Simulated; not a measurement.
BeS (F-43m): refractive index against wavelength

The refractive index of BeS (F-43m) below the direct gap (5.65 eV on the mesh) is read from one computed spectrum, n = √(Re ε).

The structure is cubic, space group F-43m (No. 216). Conventional cell: a = 4.850 Å, b = 4.850 Å, c = 4.850 Å, α = 90.00°, β = 90.00°, γ = 90.00°. S on site c is surrounded by 4 Be at 2.10 Å. Be on site a is surrounded by 4 S at 2.10 Å.

Method: PBE, independent particles, k-mesh 11×11×11 with interpolation inside its cells, Gaussian parameter 0.15 eV.

Launch of the response step: `dft run input.yaml --threads 2 --pin off --max-ram 5120MiB --backend cpu --events-out ev --progress --plain --runs-dir out`. The run took 9 s, on 2 threads of Arm Neoverse V1, with other jobs on the host.

| wavelength (nm) | photon energy E (eV) | n |
| --- | --- | --- |
| 700 | 1.771 | 2.4514 |
| 633 | 1.959 | 2.4655 |
| 532 | 2.331 | 2.4989 |
| 450 | 2.755 | 2.5475 |
| 405 | 3.061 | 2.5910 |
| 365 | 3.397 | 2.6487 |
| 308 | 4.025 | ? |

In the single-oscillator model n² − 1 = E₀E_d/(E₀² − E²), so 1/(n² − 1) = E₀/E_d − E²/(E₀E_d) is linear in E².

Working, on the rows shown:

| x = E² (eV²) | y = 1/(n² − 1) |
| --- | --- |
| 3.13716 | 0.199626 |
| 3.83641 | 0.196901 |
| 5.43137 | 0.190676 |
| 7.59115 | 0.182157 |
| 9.37179 | 0.175031 |
| 11.5384 | 0.166234 |

Means: x̄ = 6.8177, ȳ = 0.1851. Σ(x − x̄)(y − ȳ) = -0.2134, Σ(x − x̄)² = 53.76. Slope = -0.2134 / 53.76 = -0.00397; intercept = ȳ − slope · x̄ = 0.21217. Turned back into n, the line misses the rows shown by at most 0.00089.

What does the fit predict for the withheld row, and how well does it do?

At x = 16.204 the line gives y = 0.14784, that is 2.7864. The run gave 2.7958, so the extrapolation is off by 0.0094, 3 % of the range in the table.

Refitted with all rows, the slope is -0.004041 and the intercept 0.21258. These give E₀ = √(intercept/−slope) = 7.25 eV and E_d = E₀/intercept = 34.1 eV; E₀ is 1.3 times the direct gap. The electronic limit at long wavelengths, without lattice vibrations, is n = √(1 + 1/intercept) = 2.388. The cell comes from an older database entry, whose edges can be off by a per cent or so. Excitons are left out and so are local fields; PBE gaps are as a rule too small.
